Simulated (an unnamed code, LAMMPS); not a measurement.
# Molecular dynamics of glassy 82SiO2-11Al2O3-4ZnO-4MgO (mol %) (88 atoms)

Aim: follow glassy 82SiO2-11Al2O3-4ZnO-4MgO (mol %) (88 atoms) for a short time with forces from DFT, then look at structure and electrons in the last frame.

Method: Kohn-Sham DFT, PBE, PAW (set soft_2), plane waves, in the unnamed code.

## (1) The starting structure

The cell holds 88 atoms: 23 Si, 6 Al, 1 Zn, 1 Mg and 57 O. Cell: a = 10.522 Å, b = 10.522 Å, c = 10.522 Å, α = 90.0°, β = 90.0°, γ = 90.0°. 88 atoms (23 Si, 6 Al, 1 Zn, 1 Mg, 57 O) placed at random at 2.41 g/cm³, melted at 4000 K for 10 ps at fixed volume with the Morse and Coulomb pair potential with partial charges (Pedone, Malavasi, Menziani, Cormack and Segre, J. Phys. Chem. B 110, 11780 (2006)). Quenched from 4000 K to 300 K at 6 K/ps and fixed volume, held 10 ps at zero pressure.

What the set-up can't give: The quench rate of 6 K/ps is many orders above laboratory rates, so the cell is likely richer in defects and strain than a real sample. The starting topology of bonds comes from the classical model. The Brillouin zone is sampled at Γ only, in a cell whose shortest periodic width is 11 Å.

## (2) The classical run that made the cell

A classical potential supplies the starting structure, since it reaches far longer times than DFT.

This step: classical MD, Morse and Coulomb pair potential with partial charges (Pedone, Malavasi, Menziani, Cormack and Segre, J. Phys. Chem. B 110, 11780 (2006)) (LAMMPS 22 Jul 2025 - Update 4).

File in.lmp:

```
# melt-quench of Si23Al6Zn1Mg1O57
units metal
atom_style charge
boundary p p p
region box block 0 10.7658 0 10.7658 0 10.7658
create_box 5 box
mass 1 28.0850   # Si
mass 2 26.9815   # Al
mass 3 65.3800   # Zn
mass 4 24.3050   # Mg
mass 5 15.9990   # O
create_atoms 1 random 23 6748 NULL overlap 1.5 maxtry 2000
create_atoms 2 random 6 6755 NULL overlap 1.5 maxtry 2000
create_atoms 3 random 1 6762 NULL overlap 1.5 maxtry 2000
create_atoms 4 random 1 6769 NULL overlap 1.5 maxtry 2000
create_atoms 5 random 57 6776 NULL overlap 1.5 maxtry 2000
pair_style hybrid/overlay pedone 5.5 coul/long 8.0
pair_coeff * * coul/long
pair_coeff 1 5 pedone 0.340554 2.006700 2.100000 1   # Si-O
pair_coeff 2 5 pedone 0.361581 1.900442 2.164818 0.9   # Al-O
pair_coeff 3 5 pedone 0.001221 3.150679 2.851850 1   # Zn-O
pair_coeff 4 5 pedone 0.038908 2.281000 2.586153 5   # Mg-O
pair_coeff 5 5 pedone 0.042395 1.379316 3.618701 22   # O-O
set type 1 charge 2.4
set type 2 charge 1.8
set type 3 charge 1.2
set type 4 charge 1.2
set type 5 charge -1.2
kspace_style pppm 1.0e-4
neigh_modify delay 0 every 1 check yes
thermo_style custom step time temp pe press density
thermo_modify norm yes
timestep 0.002
thermo 100
# [... 15 lines left out ...]
fix md all nvt temp 4000 300 0.2
run 308333 post no
unfix md
thermo 1666
fix md all npt temp 300 300 0.2 iso 0 0 2
run 5000 post no
unfix md
write_dump all custom glass.dump id type xs ys zs modify sort id
```

Launch:

```sh
> lmp -in in.lmp -log none -nocite
```

Numbers of over 12 decimals in the logs are rounded to 6 here.

The program printed:

```text
LAMMPS (22 Jul 2025 - Update 4)
Created orthogonal box = (0 0 0) to (10.7658 10.7658 10.7658)
Created 23 atoms
Created 6 atoms
Created 1 atoms
Created 1 atoms
Created 57 atoms
PPPM initialization ...
  G vector (1/distance) = 0.38356999
  grid = 12 12 12
  estimated relative force accuracy = 5.8190726e-05
   Step          Time           Temp          PotEng         Press         Density
         0   0              0             -4.3326637      493233.89      2.4080306
        88   0.176          0             -16.376271     -8567.1795      2.4080306
Minimization stats:
  Stopping criterion = energy tolerance
  Energy initial, next-to-last, final =
     -4.33266371299399  -16.3751180326375  -16.3762711881691
  Force two-norm initial, final = 293.50348 2.5746412
  Iterations, force evaluations = 88 109
   Step          Time           Temp          PotEng         Press         Density
[... 7 lines left out ...]
      2499   4.998          3450.8173     -15.882887     -26303.099      2.4080306
      3332   6.664          4092.4314     -16.039423     -18169.199      2.4080306
      4165   8.33           3554.849      -15.808075     -12859.91       2.4080306
      4998   9.996          3983.1557     -15.857533      32013.829      2.4080306
      5831   11.662         4849.3911     -15.848125      3314.4697      2.4080306
[... 1 line left out ...]
   Step          Time           Temp          PotEng         Press         Density
[... 12 lines left out ...]
   Step          Time           Temp          PotEng         Press         Density
[... 1 line left out ...]
    314874   629.748        315.91366     -16.568559      11789.041      2.6179969
    316540   633.08         260.5262      -16.570056      7815.7997      2.5412691
    318206   636.412        266.77023     -16.56019      -6289.0764      2.5397409
    319333   638.666        295.72701     -16.572698      15021.494      2.5792399
```

## (3) Single point at the start

The forces at the start show how far the geometry lies from a minimum of this functional.

File input.yaml:

```yaml
crystal:
  lattice:
    - [10.52212, 0.0, 0.0]
    - [0.0, 10.52212, 0.0]
    - [0.0, 0.0, 10.52212]
  atoms:
    - { symbol: Si, position: [0.00322, 0.2995, 0.98328] }
    - { symbol: Si, position: [0.74651, 0.45551, 0.90463] }
    - { symbol: Si, position: [0.04497, 0.27495, 0.68276] }
    - { symbol: Si, position: [0.72473, 0.75814, 0.87153] }
    - { symbol: Si, position: [0.7816, 0.35043, 0.33407] }
    - { symbol: Si, position: [0.17956, 0.50969, 0.11467] }
    - { symbol: Si, position: [0.36948, 0.68285, 0.95523] }
    - { symbol: Si, position: [0.96544, 0.85398, 0.72724] }
    - { symbol: Si, position: [0.2824, 0.3401, 0.33517] }
    - { symbol: Si, position: [0.17121, 0.50131, 0.55445] }
    - { symbol: Si, position: [0.87236, 0.06136, 0.39746] }
    - { symbol: Si, position: [0.95076, 0.6919, 0.50068] }
    - { symbol: Si, position: [0.68289, 0.56299, 0.51028] }
    - { symbol: Si, position: [0.54074, 0.84361, 0.64779] }
    - { symbol: Si, position: [0.25478, 0.08022, 0.59696] }
    - { symbol: Si, position: [0.20662, 0.8919, 0.82607] }
    - { symbol: Si, position: [0.56696, 0.39238, 0.13393] }
    - { symbol: Si, position: [0.51837, 0.65973, 0.26927] }
    - { symbol: Si, position: [0.92517, 0.59414, 0.24417] }
    - { symbol: Si, position: [0.15497, 0.06981, 0.05566] }
    - { symbol: Si, position: [0.44286, 0.15462, 0.00908] }
    - { symbol: Si, position: [0.15763, 0.05556, 0.33625] }
    - { symbol: Si, position: [0.83821, 0.08946, 0.68194] }
    - { symbol: Al, position: [0.5629, 0.14095, 0.73418] }
    - { symbol: Al, position: [0.50393, 0.18886, 0.47119] }
    - { symbol: Al, position: [0.73822, 0.3333, 0.62422] }
    - { symbol: Al, position: [0.55367, 0.87286, 0.07404] }
    - { symbol: Al, position: [0.63427, 0.92188, 0.38309] }
    - { symbol: Al, position: [0.43172, 0.59996, 0.67833] }
    - { symbol: Zn, position: [0.7883, 0.83837, 0.17031] }
    - { symbol: Mg, position: [0.3018, 0.78925, 0.4625] }
    - { symbol: O, position: [0.926, 0.70686, 0.34997] }
    - { symbol: O, position: [0.39266, 0.68821, 0.33955] }
    - { symbol: O, position: [0.48217, 0.26656, 0.10291] }
    - { symbol: O, position: [0.06148, 0.59018, 0.18219] }
    - { symbol: O, position: [0.89548, 0.24293, 0.63539] }
    - { symbol: O, position: [0.14141, 0.96732, 0.94117] }
    - { symbol: O, position: [0.88777, 0.45562, 0.29724] }
    - { symbol: O, position: [0.08292, 0.41485, 0.64612] }
    - { symbol: O, position: [0.07434, 0.61174, 0.50753] }
    - { symbol: O, position: [0.6188, 0.78682, 0.77023] }
    - { symbol: O, position: [0.8517, 0.80144, 0.80571] }
    - { symbol: O, position: [0.37674, 0.15734, 0.57669] }
    - { symbol: O, position: [0.57601, 0.55647, 0.60855] }
    - { symbol: O, position: [0.59259, 0.82534, 0.24229] }
    - { symbol: O, position: [0.16628, 0.00465, 0.19564] }
    - { symbol: O, position: [0.41678, 0.7657, 0.62201] }
    - { symbol: O, position: [0.42805, 0.30607, 0.38147] }
    - { symbol: O, position: [0.95099, 0.00464, 0.72742] }
    - { symbol: O, position: [0.21613, 0.19414, 0.33386] }
    - { symbol: O, position: [0.81378, 0.03982, 0.5358] }
    - { symbol: O, position: [0.03197, 0.25863, 0.83477] }
    - { symbol: O, position: [0.8747, 0.36968, 0.96608] }
    - { symbol: O, position: [0.55095, 0.05764, 0.40472] }
    - { symbol: O, position: [0.63162, 0.61233, 0.38001] }
    - { symbol: O, position: [0.60544, 0.23922, 0.59568] }
    - { symbol: O, position: [0.72828, 0.11151, 0.76914] }
    - { symbol: O, position: [0.62093, 0.83315, 0.51811] }
    - { symbol: O, position: [0.79558, 0.96335, 0.31205] }
    - { symbol: O, position: [0.69783, 0.84426, 0.99746] }
    - { symbol: O, position: [0.04348, 0.17079, 0.06589] }
    - { symbol: O, position: [0.13739, 0.17714, 0.61289] }
    - { symbol: O, position: [0.74273, 0.60645, 0.89596] }
    - { symbol: O, position: [0.96168, 0.81628, 0.57841] }
    - { symbol: O, position: [0.09598, 0.40458, 0.03662] }
    - { symbol: O, position: [0.23883, 0.98496, 0.46099] }
    - { symbol: O, position: [0.74112, 0.40202, 0.47775] }
    - { symbol: O, position: [0.52002, 0.53115, 0.1848] }
    - { symbol: O, position: [0.29017, 0.55491, 0.61994] }
    - { symbol: O, position: [0.47853, 0.18339, 0.86767] }
    - { symbol: O, position: [0.81514, 0.6179, 0.54569] }
    - { symbol: O, position: [0.26008, 0.60728, 0.02989] }
    - { symbol: O, position: [0.49877, 0.01837, 0.05709] }
    - { symbol: O, position: [0.26606, 0.42391, 0.20994] }
    - { symbol: O, position: [0.83291, 0.20905, 0.36118] }
    - { symbol: O, position: [0.24138, 0.986, 0.71432] }
    - { symbol: O, position: [0.01803, 0.04623, 0.37951] }
    - { symbol: O, position: [0.52606, 0.99266, 0.68143] }
    - { symbol: O, position: [0.31456, 0.81448, 0.89135] }
    - { symbol: O, position: [0.20306, 0.41519, 0.43836] }
    - { symbol: O, position: [0.74622, 0.39822, 0.76584] }
    - { symbol: O, position: [0.28914, 0.13797, 0.0197] }
    - { symbol: O, position: [0.82154, 0.64458, 0.14696] }
    - { symbol: O, position: [0.63222, 0.41693, 0.99646] }
    - { symbol: O, position: [0.42464, 0.60154, 0.84076] }
    - { symbol: O, position: [0.46164, 0.74067, 0.06086] }
    - { symbol: O, position: [0.10219, 0.80205, 0.76481] }
    - { symbol: O, position: [0.67237, 0.35396, 0.23437] }
kpoints:
  mp_grid: { grid: [1, 1, 1] }
hamiltonian:
  xc: pbe
scf:
  occupations: { method: gaussian, width: 0.025 }
output:
  forces: true
```

Launch:

```sh
> dft run input.yaml --threads 4 --pin off --max-ram 8192MiB --backend cpu --events-out ev --progress --plain --runs-dir out
```

The program printed:

```text
Engine: dft, x86_64-unknown-linux-gnu
Pseudopotentials: kind: paw
Pseudopotential: Si, paw, valence charge 4, recommended cutoff 420 eV (normal), Si.paw
Pseudopotential: Al, paw, valence charge 3, recommended cutoff 420 eV (normal), Al.paw
Pseudopotential: Zn, paw, valence charge 12, recommended cutoff 420 eV (normal), Zn.paw
Pseudopotential: Mg, paw, valence charge 10, recommended cutoff 420 eV (normal), Mg.paw
Pseudopotential: O, paw, valence charge 6, recommended cutoff 420 eV (normal), O.paw
[... 5 lines on functional and potentials left out ...]
Crystal: 88 atoms, lattice volume = 1164.957 Å³
Basis set: ecut = 420 eV, 22887 PW (Γ), exchange–correlation on 144×144×144 points (8 copies of the dense FFT grid, shifted against one another)
Bands: 325, of which v1, the nominal top of the filled ones, is band 237 counted from 1 (236 counted from 0)
Symmetry: 1 space group operations
Space group: P1 (ITA 1), of the structure as read, at distance tolerance 1.1e-4 Å
k-points: 1
[... 11 lines on functional and potentials left out ...]
Initial density: superposition of atomic densities (neutral atoms: chi_scale 0, normalization atom), corrected by the library's trained network
Initial wavefunctions: pseudopotential atomic-orbital guess
Functional: x = pbe(κ = 0.804, μ = 0.219515), c = pbe(β = 0.066725)
SCF iter   1: F=—  HF=-55522.561093 eV  |F-HF|=—  |Δ(HF+E_count)|=         —  Δρ=2.15e-3  dr2=7.23e-2  ethr=1.77e-3  ⟨swp⟩=6.0  Hψ=1552  notcnv=0  defer=47
preconditioner: auto → Resta (q_TF=auto, 2.349 Å⁻¹)  ε∞=3.1  [insulator: Δε(μ)=3.284 eV  Ē_g=16.209 eV  σ=0.025 eV  W_gap=1.00  n_scr=250 (ndim 8)  ℏωp=23.5 eV  f_vac=0.166  D(μ)=0.00/eV (n_scr^D=0)  ε∞_Penn≈3.1]
SCF iter   2: F=—  HF=-55522.562361 eV  |F-HF|=—  |Δ(HF+E_count)|=   1.27e-3  Δρ=1.14e-3  dr2=2.00e-2  ethr=1.52e-5  ⟨swp⟩=2.0  Hψ=589  notcnv=0  defer=84
SCF iter   3: F=—  HF=-55522.563688 eV  |F-HF|=—  |Δ(HF+E_count)|=   1.33e-3  Δρ=5.48e-4  dr2=5.04e-3  ethr=4.22e-6  ⟨swp⟩=3.0  Hψ=412  notcnv=0  defer=33
automatic band count: iteration 3 solves 274 bands in place of 325: the levels show a gap, and the empty bands left out lie too high to hold charge; the band table lists the bands solved (type scf.n_extra_bands for more)
SCF iter   4: F=—  HF=-55522.563070 eV  |F-HF|=—  |Δ(HF+E_count)|=   6.17e-4  Δρ=1.74e-4  dr2=3.99e-4  ethr=1.06e-6  ⟨swp⟩=2.0  Hψ=457  notcnv=0  defer=33
SCF iter   5: F=—  HF=-55522.563162 eV  |F-HF|=—  |Δ(HF+E_count)|=   9.16e-5  Δρ=1.21e-4  dr2=1.33e-4  ethr=8.43e-8  ⟨swp⟩=2.0  Hψ=473  notcnv=0  defer=33
SCF iter   6: F=—  HF=-55522.563120 eV  |F-HF|=—  |Δ(HF+E_count)|=   4.21e-5  Δρ=3.27e-5  dr2=1.08e-5  ethr=2.81e-8  ⟨swp⟩=2.0  Hψ=419  notcnv=0  defer=33
SCF iter   7: F=—  HF=-55522.565119 eV  |F-HF|=—  |Δ(HF+E_count)|=   2.00e-3  Δρ=1.46e-5  dr2=2.30e-6  ethr=2.27e-9  ⟨swp⟩=3.0  Hψ=508  notcnv=0  defer=33
SCF iter   8: F=—  HF=-55522.565120 eV  |F-HF|=—  |Δ(HF+E_count)|=   1.18e-6  Δρ=7.44e-6  dr2=5.86e-7  ethr=4.86e-10  ⟨swp⟩=2.0  Hψ=455  notcnv=0  defer=33
SCF iter   9: F=-55522.565120 eV  HF=-55522.565120 eV  |F-HF|=3.70e-9  |Δ(HF+E_count)|=   1.08e-7  Δρ=2.02e-6  dr2=4.39e-8  ethr=2.11e-11  ⟨swp⟩=3.0  Hψ=1188  notcnv=0
SCF 1 converged in 9 iterations: F = -55522.565120 eV  dr2 = 4.39e-8
  greatest PAW one-centre occupation: 1.000 electrons in one spin orbital (limit 2), on the Mg atom at site 30 (counted from 0), in its partial waves of l = 0
SCF converged after 9 iterations
Free energy (F): -55522.565120 eV
Harris-Foulkes:  -55522.565120 eV  (|F-HF|=3.70e-9)
Internal energy: -55522.565120 eV  (E = F + TS)
E sigma→0 (E₀):  -55522.565120 eV
Fermi energy:    4.958480 eV
--- Per-component energies (eV) ---
  E_band       = -2378.820155
  E_kinetic    = 11618.224748
  E_local      = -35892.802588  (includes V_loc(G=0)·N_el)
  E_nonlocal   = 4083.641909
  E_hartree    = 13609.320343
  E_xc         = -5932.633308
  E_vxc        = -6775.488924  (∫ρ·V_xc dr)
  E_paw        = -25805.754118  (= ΣΔE_a)
  E_vpaw       = -2631.183780  (= ΣTr[D̂ρ^β])
  E_aug_tail   = 0.146642  (compensation charges beyond the density's cutoff)
  E_ewald      = -17202.708749
  E_smearing   = -0.000000  (= −TS)
  E_closure    = 0.000000  (closes the sum)
  Σ components = -55522.565120   (vs F -55522.565120, Δ=0.00e0)
--- Forces (eV/Å), atoms counted from 1 ---
  atom   1  Si     1.78815640    -0.61321055    -1.39987290
  atom   2  Si     1.41675750    -1.53483919     1.46356735
  atom   3  Si    -0.37932733    -0.36856138     1.48738375
  atom   4  Si    -0.14930154    -1.82487018     0.46000017
  atom   5  Si     1.70876848     0.28608832    -0.04728032
  atom   6  Si    -2.04870119    -0.52417110     0.18218199
  atom   7  Si    -0.43161740     0.37097383    -0.95404597
  atom   8  Si     0.11946523    -0.22324394    -0.81269618
  atom   9  Si     1.97776086    -2.74620695     0.94711394
  atom  10  Si    -1.61014397    -0.92007617     0.44953306
  atom  11  Si    -1.80314361     2.29680079     0.05563712
  atom  12  Si    -4.08012240    -1.74427665    -1.35836942
  atom  13  Si    -0.07448133     0.09211132    -2.54241879
  atom  14  Si     2.82200425     3.72577411     0.55380114
[...]
atom  87  O     -0.51953312    -1.54210507     0.21596393
  atom  88  O      0.21367323    -1.07138727     0.54253897
  max |Σ_I F_I| component: 1.33e-4 eV/Å
```

The job ended after 11 s (4 threads of Intel Xeon Platinum 8375C at 2.90GHz (Ice Lake), shared host; peak memory 1.5 GiB; 37 s of CPU time).

Reading the cycles: dr2 is the Hartree energy of the density residual (eV), the measure of convergence; HF is the Harris–Foulkes estimate of the energy, which meets the free energy F at convergence.

The run gave:

- free energy: -55522.5651 eV
- free energy per atom: -630.9382 eV/atom
- SCF cycles: 9
- r.m.s. force component: 1.221 eV/Å
- longest force: 4.707 eV/Å
- Fermi energy: 4.958 eV

The r.m.s. force component of 1.2 eV/Å sets the starting point.

Neighbours are counted within 2.16 Å (O-Si), 2.33 Å (O-Al), 2.58 Å (O-Mg), 2.50 Å (O-Zn).

Length of the force by element and coordination:

```
element  coordination  atoms  mean length of the force (eV/Å)  spread  least  most
     Al           all      6                             1.35   0.705  0.646  2.45
     Mg           all      1                             1.14       0   1.14  1.14
      O           all     57                             1.72   0.852  0.344  4.11
      O             2     49                             1.73   0.862  0.344  4.11
      O             3      7                             1.74   0.824  0.957  3.16
      O             4      1                             1.21       0   1.21  1.21
     Si           all     23                             2.43    1.08  0.851  4.71
     Zn           all      1                             2.41       0   2.41  2.41
```

(Continued in part 2 of 3.)

[Logs are printed without paths, hosts, clocks, repeated set-up lines and the standing remarks that a program may print on its own settings, such as how far it seeks lower states.]

[Hosts, paths, dates, database ids (printed as entryN), source tags and the programs' standing remarks are cut or masked in the printed files.]
